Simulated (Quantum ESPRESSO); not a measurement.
## Magnetic state of MnS2 (Hauerite) from several starts

Does MnS2 (Hauerite) prefer parallel or opposed moments?

Method: LDA; plane waves with GBRV 1.5 LDA potentials, no spin-orbit coupling, in Quantum ESPRESSO 7.5.

**1. The structure**

Symmetry: Pa-3, No. 205, cubic system. Conventional cell: a = 6.097 Å, b = 6.097 Å, c = 6.097 Å, α = 90.00°, β = 90.00°, γ = 90.00°. Nearest to Mn lie 6 S at 2.59 Å. Nearest to S lie 1 S at 2.09 Å and 3 Mn at 2.59 Å. Farther neighbours and most contacts between anions are not listed.

The cell comes from the Crystallography Open Database.

**2. Run 1 (ferro ++++)**

The signs are those of the starting moments on the seeded atoms, the atoms that are given a moment.

File pw.in:

```
&CONTROL
  calculation = 'scf'
  prefix = 'pwscf'
  outdir = './tmp'
  pseudo_dir = './pseudo'
  disk_io = 'nowf'
/
&SYSTEM
  ibrav = 0
  celldm(1) = 8
  nat = 12
  ntyp = 2
  ecutwfc = 40
  ecutrho = 280
  nbnd = 79
  occupations = 'smearing'
  smearing = 'fd'
  degauss = 0.00367493
  nspin = 2
  starting_magnetization(1) = 0.3
  starting_magnetization(2) = 0
/
&ELECTRONS
  conv_thr = 2.4d-08
  electron_maxstep = 150
  mixing_beta = 0.3
/
ATOMIC_SPECIES
Mn     54.9380 mn_lda_v1.5.uspp.F.UPF
S      32.0600 s_lda_v1.4.uspp.F.UPF
CELL_PARAMETERS alat
   1.4402075227304    0.0000000000000    0.0000000000000
   0.0000000000000    1.4402075227304    0.0000000000000
   0.0000000000000    0.0000000000000    1.4402075227304
ATOMIC_POSITIONS crystal
Mn      0.0000000000    0.0000000000    0.0000000000
Mn      0.5000000000    0.0000000000    0.5000000000
Mn      0.5000000000    0.5000000000    0.0000000000
Mn      0.0000000000    0.5000000000    0.5000000000
S       0.4012000000    0.4012000000    0.4012000000
S       0.0988000000    0.5988000000    0.9012000000
S       0.9012000000    0.0988000000    0.5988000000
S       0.5988000000    0.9012000000    0.0988000000
S       0.5988000000    0.5988000000    0.5988000000
S       0.9012000000    0.4012000000    0.0988000000
S       0.0988000000    0.9012000000    0.4012000000
S       0.4012000000    0.0988000000    0.9012000000
K_POINTS automatic
4 4 4 0 0 0
```

The run is started by

```bash
$ OMP_NUM_THREADS=1 mpirun -n 4 pw.x -nk 4 -in pw.in > pw.out
```

Output:

```text
Program PWSCF v.7.5 starts

     Message from routine setup:
     using ibrav=0 with symmetry is DISCOURAGED, use correct ibrav instead

     K-points division:     npool     =       4
     Subspace diagonalization in iterative solution of the eigenvalue problem:

     G-vector sticks info
     --------------------
     sticks:   dense  smooth     PW     G-vecs:    dense   smooth      PW
     Sum        2965    1693    489               121265    52299    8217

     Using Slab Decomposition

     bravais-lattice index     =            0
     lattice parameter (alat)  =       8.0000  a.u.
     unit-cell volume          =    1529.4849 (a.u.)^3
     number of atoms/cell      =           12
     number of atomic types    =            2
     number of electrons       =       108.00
     number of Kohn-Sham states=           79
     kinetic-energy cutoff     =      40.0000  Ry
     charge density cutoff     =     280.0000  Ry
     scf convergence threshold =      2.4E-08
     mixing beta               =       0.3000
     number of iterations used =            8  plain     mixing
     Exchange-correlation=  SLA  PZ   NOGX NOGC
                           (   1   1   0   0   0   0   0)

     celldm(1)=   8.000000  celldm(2)=   0.000000  celldm(3)=   0.000000
     celldm(4)=   0.000000  celldm(5)=   0.000000  celldm(6)=   0.000000

     crystal axes: (cart. coord. in units of alat)
               a(1) = (   1.440208   0.000000   0.000000 )
               a(2) = (   0.000000   1.440208   0.000000 )
               a(3) = (   0.000000   0.000000   1.440208 )

     reciprocal axes: (cart. coord. in units 2 pi/alat)
               b(1) = (  0.694344  0.000000  0.000000 )
               b(2) = (  0.000000  0.694344  0.000000 )
               b(3) = (  0.000000  0.000000  0.694344 )

     PseudoPot. # 1 for Mn read from file:
     mn_lda_v1.5.uspp.F.UPF
     Pseudo is Ultrasoft + core correction, Zval = 15.0
     Generated by new atomic code, or converted to UPF format
     Using radial grid of  859 points,  6 beta functions with:
                l(1) =   0
                l(2) =   0
                l(3) =   1
                l(4) =   1
                l(5) =   2
                l(6) =   2
     Q(r) pseudized with  8 coefficients,  rinner =    0.950   0.950   0.950
                                                       0.950   0.950

     PseudoPot. # 2 for S  read from file:
     s_lda_v1.4.uspp.F.UPF
     Pseudo is Ultrasoft + core correction, Zval =  6.0
     Generated by new atomic code, or converted to UPF format
     Using radial grid of  907 points,  6 beta functions with:
                l(1) =   0
                l(2) =   0
                l(3) =   1
                l(4) =   1
                l(5) =   2
                l(6) =   2
     Q(r) pseudized with  8 coefficients,  rinner =    1.300   1.300   1.300
                                                       1.300   1.300

     atomic species   valence    mass     pseudopotential
     Mn               15.00    54.93800     Mn( 1.00)
     S                 6.00    32.06000     S ( 1.00)

     Starting magnetic structure
     atomic species   magnetization
     Mn              0.300
     S               0.000

     24 Sym. Ops., with inversion, found (18 have fractional translation)

   Cartesian axes

     site n.     atom                  positions (alat units)
         1        Mn     tau(   1) = (   0.0000000   0.0000000   0.0000000  )
         2        Mn     tau(   2) = (   0.7201038   0.0000000   0.7201038  )
         3        Mn     tau(   3) = (   0.7201038   0.7201038   0.0000000  )
         4        Mn     tau(   4) = (   0.0000000   0.7201038   0.7201038  )
         5        S      tau(   5) = (   0.5778113   0.5778113   0.5778113  )
         6        S      tau(   6) = (   0.1422925   0.8623963   1.2979150  )
         7        S      tau(   7) = (   1.2979150   0.1422925   0.8623963  )
         8        S      tau(   8) = (   0.8623963   1.2979150   0.1422925  )
         9        S      tau(   9) = (   0.8623963   0.8623963   0.8623963  )
        10        S      tau(  10) = (   1.2979150   0.5778113   0.1422925  )
        11        S      tau(  11) = (   0.1422925   1.2979150   0.5778113  )
        12        S      tau(  12) = (   0.5778113   0.1422925   1.2979150  )

     number of k points=    11  Fermi-Dirac smearing, width (Ry)=  0.0037
                       cart. coord. in units 2pi/alat
        k(    1) = (   0.0000000   0.0000000   0.0000000), wk =   0.0156250
        k(    2) = (   0.0000000   0.0000000   0.1735861), wk =   0.0937500
        k(    3) = (   0.0000000   0.0000000  -0.3471722), wk =   0.0468750
        k(    4) = (   0.0000000   0.1735861   0.1735861), wk =   0.1875000
        k(    5) = (   0.0000000   0.1735861  -0.3471722), wk =   0.0937500
        [... 6 further k-points ...]

     Dense  grid:   121265 G-vectors     FFT dimensions: (  64,  64,  64)

     Smooth grid:    52299 G-vectors     FFT dimensions: (  48,  48,  48)

     Check: negative core charge=   -0.000027
     Generating pointlists ...
     new r_m :   0.2524 (alat units)  2.0191 (a.u.) for type    1
     new r_m :   0.2033 (alat units)  1.6266 (a.u.) for type    2

     Initial potential from superposition of free atoms

     starting charge     105.9995, renormalised to     108.0000
     Starting wfcs are   84 randomized atomic wfcs

     Self-consistent Calculation

     iteration #  1     ecut=    40.00 Ry     beta= 0.30
     Davidson diagonalization with overlap
     ethr =  1.00E-02,  avg # of iterations =  4.9

     total energy              =   -1037.01475340 Ry
     estimated scf accuracy    <       1.86516414 Ry

     total magnetization       =    16.19 Bohr mag/cell
     absolute magnetization    =    16.95 Bohr mag/cell

     iteration #  2     ecut=    40.00 Ry     beta= 0.30
     Davidson diagonalization with overlap
     ethr =  1.73E-03,  avg # of iterations =  2.3

     total energy              =   -1037.44624081 Ry
     estimated scf accuracy    <       0.89757258 Ry

     total magnetization       =    15.94 Bohr mag/cell
     absolute magnetization    =    15.96 Bohr mag/cell

     iteration #  3     ecut=    40.00 Ry     beta= 0.30
     Davidson diagonalization with overlap
     ethr =  8.31E-04,  avg # of iterations =  1.2

     total energy              =   -1037.57763525 Ry
     estimated scf accuracy    <       0.06689683 Ry

     total magnetization       =    18.17 Bohr mag/cell
     absolute magnetization    =    18.17 Bohr mag/cell

     [... further iterations left out ...]

     iteration #  9     ecut=    40.00 Ry     beta= 0.30
     Davidson diagonalization with overlap
     ethr =  6.15E-09,  avg # of iterations =  2.5

     negative rho (up, down):  0.000E+00 1.316E-03

     total energy              =   -1037.58987006 Ry
     estimated scf accuracy    <       0.00000271 Ry

     total magnetization       =    18.45 Bohr mag/cell
     absolute magnetization    =    18.45 Bohr mag/cell

     iteration # 10     ecut=    40.00 Ry     beta= 0.30
     Davidson diagonalization with overlap
     ethr =  2.51E-09,  avg # of iterations =  3.2

     negative rho (up, down):  0.000E+00 1.325E-03

     total energy              =   -1037.58987076 Ry
     estimated scf accuracy    <       0.00000054 Ry

     total magnetization       =    18.46 Bohr mag/cell
     absolute magnetization    =    18.46 Bohr mag/cell

     iteration # 11     ecut=    40.00 Ry     beta= 0.30
     Davidson diagonalization with overlap
     ethr =  4.96E-10,  avg # of iterations =  4.0

     negative rho (up, down):  0.000E+00 1.324E-03

     total energy              =   -1037.58987126 Ry
     estimated scf accuracy    <       0.00000026 Ry

     total magnetization       =    18.47 Bohr mag/cell
     absolute magnetization    =    18.47 Bohr mag/cell

     iteration # 12     ecut=    40.00 Ry     beta= 0.30
     Davidson diagonalization with overlap
     ethr =  2.38E-10,  avg # of iterations =  3.3

     negative rho (up, down):  0.000E+00 1.323E-03

     Magnetic moment per site  (integrated on atomic sphere of radius R)
     atom   1 (R=0.252)  charge= 13.2075  magn=  4.0605
     atom   2 (R=0.252)  charge= 13.2075  magn=  4.0605
     atom   3 (R=0.252)  charge= 13.2075  magn=  4.0605
     atom   4 (R=0.252)  charge= 13.2075  magn=  4.0605
     atom   5 (R=0.203)  charge=  3.1341  magn=  0.0570
     atom   6 (R=0.203)  charge=  3.1341  magn=  0.0570
     atom   7 (R=0.203)  charge=  3.1341  magn=  0.0570
     atom   8 (R=0.203)  charge=  3.1341  magn=  0.0570
     atom   9 (R=0.203)  charge=  3.1341  magn=  0.0570
     atom  10 (R=0.203)  charge=  3.1341  magn=  0.0570
     atom  11 (R=0.203)  charge=  3.1341  magn=  0.0570
     atom  12 (R=0.203)  charge=  3.1341  magn=  0.0570

     End of self-consistent calculation

     [... lines left out ...]
     the Fermi energy is     8.5756 ev

!    total energy              =   -1037.58987131 Ry
     estimated scf accuracy    <       0.00000002 Ry
     smearing contrib. (-TS)   =      -0.00745206 Ry
     internal energy E=F+TS    =   -1037.58241925 Ry

     The total energy is F=E-TS. E is the sum of the following terms:
     one-electron contribution =    -594.05278096 Ry
     hartree contribution      =     335.50709566 Ry
     xc contribution           =    -172.45955095 Ry
     ewald contribution        =    -606.57718300 Ry

     total magnetization       =    18.47 Bohr mag/cell
     absolute magnetization    =    18.47 Bohr mag/cell

     convergence has been achieved in  12 iterations

=------------------------------------------------------------------------------=
   JOB DONE.
=------------------------------------------------------------------------------=
```

Wall time 1.8 min (4 MPI ranks of Arm Neoverse V1, shared host); peak memory 1.1 GiB; 7.2 min of CPU time.

Spin moment in the atom's sphere by atom:

```csv
atom,spin moment in the atom's sphere (μB)
Mn1,4.06
Mn2,4.06
Mn3,4.06
Mn4,4.06
S5,0.06
S6,0.06
S7,0.06
S8,0.06
S9,0.06
S10,0.06
S11,0.06
S12,0.06
```

Read from the output:

```yaml
smearing_term_ts: 0.1014 eV
magnetization: 18.47 μB
absolute_magnetization: 18.47 μB
final_state: ferromagnetic
```

**3. Start 2: antiferro ++−−**

pw.in: that of step 2 with these lines changed.

```diff
@@ -11,6 +11,6 @@
   nat = 12
-  ntyp = 2
+  ntyp = 3
   ecutwfc = 40
   ecutrho = 280
-  nbnd = 79
+  nbnd = 70
   occupations = 'smearing'
@@ -20,3 +20,4 @@
   starting_magnetization(1) = 0.3
-  starting_magnetization(2) = 0
+  starting_magnetization(2) = -0.3
+  starting_magnetization(3) = 0
 /
@@ -28,3 +29,4 @@
 ATOMIC_SPECIES
-Mn     54.9380 mn_lda_v1.5.uspp.F.UPF
+Mn1    54.9380 mn_lda_v1.5.uspp.F.UPF
+Mn2    54.9380 mn_lda_v1.5.uspp.F.UPF
 S      32.0600 s_lda_v1.4.uspp.F.UPF
@@ -35,6 +37,6 @@
 ATOMIC_POSITIONS crystal
-Mn      0.0000000000    0.0000000000    0.0000000000
-Mn      0.5000000000    0.0000000000    0.5000000000
-Mn      0.5000000000    0.5000000000    0.0000000000
-Mn      0.0000000000    0.5000000000    0.5000000000
+Mn1     0.0000000000    0.0000000000    0.0000000000
+Mn1     0.5000000000    0.0000000000    0.5000000000
+Mn2     0.5000000000    0.5000000000    0.0000000000
+Mn2     0.0000000000    0.5000000000    0.5000000000
 S       0.4012000000    0.4012000000    0.4012000000
```

Output:

```text
[banner, memory and clock lines left out]
Program PWSCF v.7.5 starts

     Message from routine setup:
     using ibrav=0 with symmetry is DISCOURAGED, use correct ibrav instead

     bravais-lattice index     =            0
     lattice parameter (alat)  =       8.0000  a.u.
     unit-cell volume          =    1529.4849 (a.u.)^3
     number of atoms/cell      =           12
     number of atomic types    =            3
     number of electrons       =       108.00
     number of Kohn-Sham states=           70
     kinetic-energy cutoff     =      40.0000  Ry
     charge density cutoff     =     280.0000  Ry
     scf convergence threshold =      2.4E-08
     mixing beta               =       0.3000
     number of iterations used =            8  plain     mixing
     Exchange-correlation=  SLA  PZ   NOGX NOGC
                           (   1   1   0   0   0   0   0)

     celldm(1)=   8.000000  celldm(2)=   0.000000  celldm(3)=   0.000000
     celldm(4)=   0.000000  celldm(5)=   0.000000  celldm(6)=   0.000000

     crystal axes: (cart. coord. in units of alat)
               a(1) = (   1.440208   0.000000   0.000000 )
               a(2) = (   0.000000   1.440208   0.000000 )
               a(3) = (   0.000000   0.000000   1.440208 )

     reciprocal axes: (cart. coord. in units 2 pi/alat)
               b(1) = (  0.694344  0.000000  0.000000 )
               b(2) = (  0.000000  0.694344  0.000000 )
               b(3) = (  0.000000  0.000000  0.694344 )

     PseudoPot. # 1 for Mn read from file:
     mn_lda_v1.5.uspp.F.UPF
     Pseudo is Ultrasoft + core correction, Zval = 15.0

     PseudoPot. # 2 for Mn read from file:
     mn_lda_v1.5.uspp.F.UPF
     Pseudo is Ultrasoft + core correction, Zval = 15.0

     PseudoPot. # 3 for S  read from file:
     s_lda_v1.4.uspp.F.UPF
     Pseudo is Ultrasoft + core correction, Zval =  6.0

     atomic species   valence    mass     pseudopotential
     Mn1              15.00    54.93800     Mn( 1.00)
     Mn2              15.00    54.93800     Mn( 1.00)
     S                 6.00    32.06000     S ( 1.00)

     Starting magnetic structure
     atomic species   magnetization
     Mn1             0.300
     Mn2            -0.300
     S               0.000

      4 Sym. Ops., with inversion, found ( 2 have fractional translation)

   Cartesian axes

     site n.     atom                  positions (alat units)
         1        Mn1    tau(   1) = (   0.0000000   0.0000000   0.0000000  )
         2        Mn1    tau(   2) = (   0.7201038   0.0000000   0.7201038  )
         3        Mn2    tau(   3) = (   0.7201038   0.7201038   0.0000000  )
         4        Mn2    tau(   4) = (   0.0000000   0.7201038   0.7201038  )
         5        S      tau(   5) = (   0.5778113   0.5778113   0.5778113  )
         6        S      tau(   6) = (   0.1422925   0.8623963   1.2979150  )
         7        S      tau(   7) = (   1.2979150   0.1422925   0.8623963  )
         8        S      tau(   8) = (   0.8623963   1.2979150   0.1422925  )
         9        S      tau(   9) = (   0.8623963   0.8623963   0.8623963  )
        10        S      tau(  10) = (   1.2979150   0.5778113   0.1422925  )
        11        S      tau(  11) = (   0.1422925   1.2979150   0.5778113  )
        12        S      tau(  12) = (   0.5778113   0.1422925   1.2979150  )

     number of k points=    30  Fermi-Dirac smearing, width (Ry)=  0.0037
                       cart. coord. in units 2pi/alat
        k(    1) = (   0.0000000   0.0000000   0.0000000), wk =   0.0156250
        k(    2) = (   0.0000000   0.0000000   0.1735861), wk =   0.0312500
        k(    3) = (   0.0000000   0.0000000  -0.3471722), wk =   0.0156250
        k(    4) = (   0.0000000   0.1735861   0.1735861), wk =   0.0625000
        k(    5) = (   0.0000000   0.1735861  -0.3471722), wk =   0.0312500
        [... 25 further k-points ...]

     Dense  grid:   121265 G-vectors     FFT dimensions: (  64,  64,  64)

     Smooth grid:    52299 G-vectors     FFT dimensions: (  48,  48,  48)

     Check: negative core charge=   -0.000027
     Generating pointlists ...
     new r_m :   0.2524 (alat units)  2.0191 (a.u.) for type    1
     new r_m :   0.2524 (alat units)  2.0191 (a.u.) for type    2
     new r_m :   0.2033 (alat units)  1.6266 (a.u.) for type    3

     Initial potential from superposition of free atoms

     starting charge     105.9995, renormalised to     108.0000
     Starting wfcs are   84 randomized atomic wfcs

     Self-consistent Calculation

     iteration #  1     ecut=    40.00 Ry     beta= 0.30
     Davidson diagonalization with overlap
     ethr =  1.00E-02,  avg # of iterations =  3.2

     total energy              =   -1037.27795962 Ry
     estimated scf accuracy    <       1.29207174 Ry

     total magnetization       =    -0.00 Bohr mag/cell
     absolute magnetization    =    17.39 Bohr mag/cell

     iteration #  2     ecut=    40.00 Ry     beta= 0.30
     Davidson diagonalization with overlap
     ethr =  1.20E-03,  avg # of iterations =  2.1

     total energy              =   -1037.59784776 Ry
     estimated scf accuracy    <       0.23734290 Ry

     total magnetization       =    -0.00 Bohr mag/cell
     absolute magnetization    =    16.95 Bohr mag/cell

     [... further iterations left out ...]

     iteration # 12     ecut=    40.00 Ry     beta= 0.30
     Davidson diagonalization with overlap
     ethr =  8.34E-10,  avg # of iterations =  1.4

     negative rho (up, down):  6.014E-04 6.014E-04

     total energy              =   -1037.64436771 Ry
     estimated scf accuracy    <       0.00000022 Ry

     total magnetization       =     0.00 Bohr mag/cell
     absolute magnetization    =    17.51 Bohr mag/cell

     iteration # 13     ecut=    40.00 Ry     beta= 0.30
     Davidson diagonalization with overlap
     ethr =  2.08E-10,  avg # of iterations =  3.2

     negative rho (up, down):  6.011E-04 6.011E-04

     Magnetic moment per site  (integrated on atomic sphere of radius R)
     atom   1 (R=0.252)  charge= 13.2182  magn=  3.9982
     atom   2 (R=0.252)  charge= 13.2182  magn=  3.9982
     atom   3 (R=0.252)  charge= 13.2182  magn= -3.9982
     atom   4 (R=0.252)  charge= 13.2182  magn= -3.9982
     atom   5 (R=0.203)  charge=  3.1298  magn= -0.0202
     atom   6 (R=0.203)  charge=  3.1298  magn= -0.0202
     atom   7 (R=0.203)  charge=  3.1298  magn=  0.0202
     atom   8 (R=0.203)  charge=  3.1298  magn=  0.0202
     atom   9 (R=0.203)  charge=  3.1298  magn= -0.0202
     atom  10 (R=0.203)  charge=  3.1298  magn= -0.0202
     atom  11 (R=0.203)  charge=  3.1298  magn=  0.0202
     atom  12 (R=0.203)  charge=  3.1298  magn=  0.0202

     End of self-consistent calculation

     [... lines left out ...]
     the Fermi energy is     8.5482 ev

!    total energy              =   -1037.64436777 Ry
     estimated scf accuracy    <          2.6E-09 Ry
     smearing contrib. (-TS)   =      -0.00145989 Ry
     internal energy E=F+TS    =   -1037.64290788 Ry

     The total energy is F=E-TS. E is the sum of the following terms:
     one-electron contribution =    -594.40813852 Ry
     hartree contribution      =     335.75987034 Ry
     xc contribution           =    -172.41745670 Ry
     ewald contribution        =    -606.57718300 Ry

     total magnetization       =     0.00 Bohr mag/cell
     absolute magnetization    =    17.51 Bohr mag/cell

     convergence has been achieved in  13 iterations
```

Elapsed: 4 min, on 4 MPI ranks; peak memory 1.4 GiB; 16 min of CPU time.

Spin moment in the atom's sphere by atom:

```csv
atom,spin moment in the atom's sphere (μB)
Mn1,4.00
Mn2,4.00
Mn3,-4.00
Mn4,-4.00
S5,-0.02
S6,-0.02
S7,0.02
S8,0.02
S9,-0.02
S10,-0.02
S11,0.02
S12,0.02
```

This step gave:

```
smearing term TS       : 0.01986 eV
magnetization          : 0 μB
absolute magnetization : 17.51 μB
final state            : antiferromagnetic
```

[end of part 1 of 2]

[Logs and program files are shortened in this print: banners, set-up blocks, solver, clock and traceback lines can be left out without a mark of their own.]

[Logs are printed without paths, hosts, clocks, repeated set-up lines and the standing remarks that a program may print on its own settings, such as how far it seeks lower states.]

[Hosts, paths, dates, database ids (printed as entryN), source tags and the programs' standing remarks are cut or masked in the printed files.]

[Where a cell is said to come from a database of computed structures, the database is the Materials Project.]
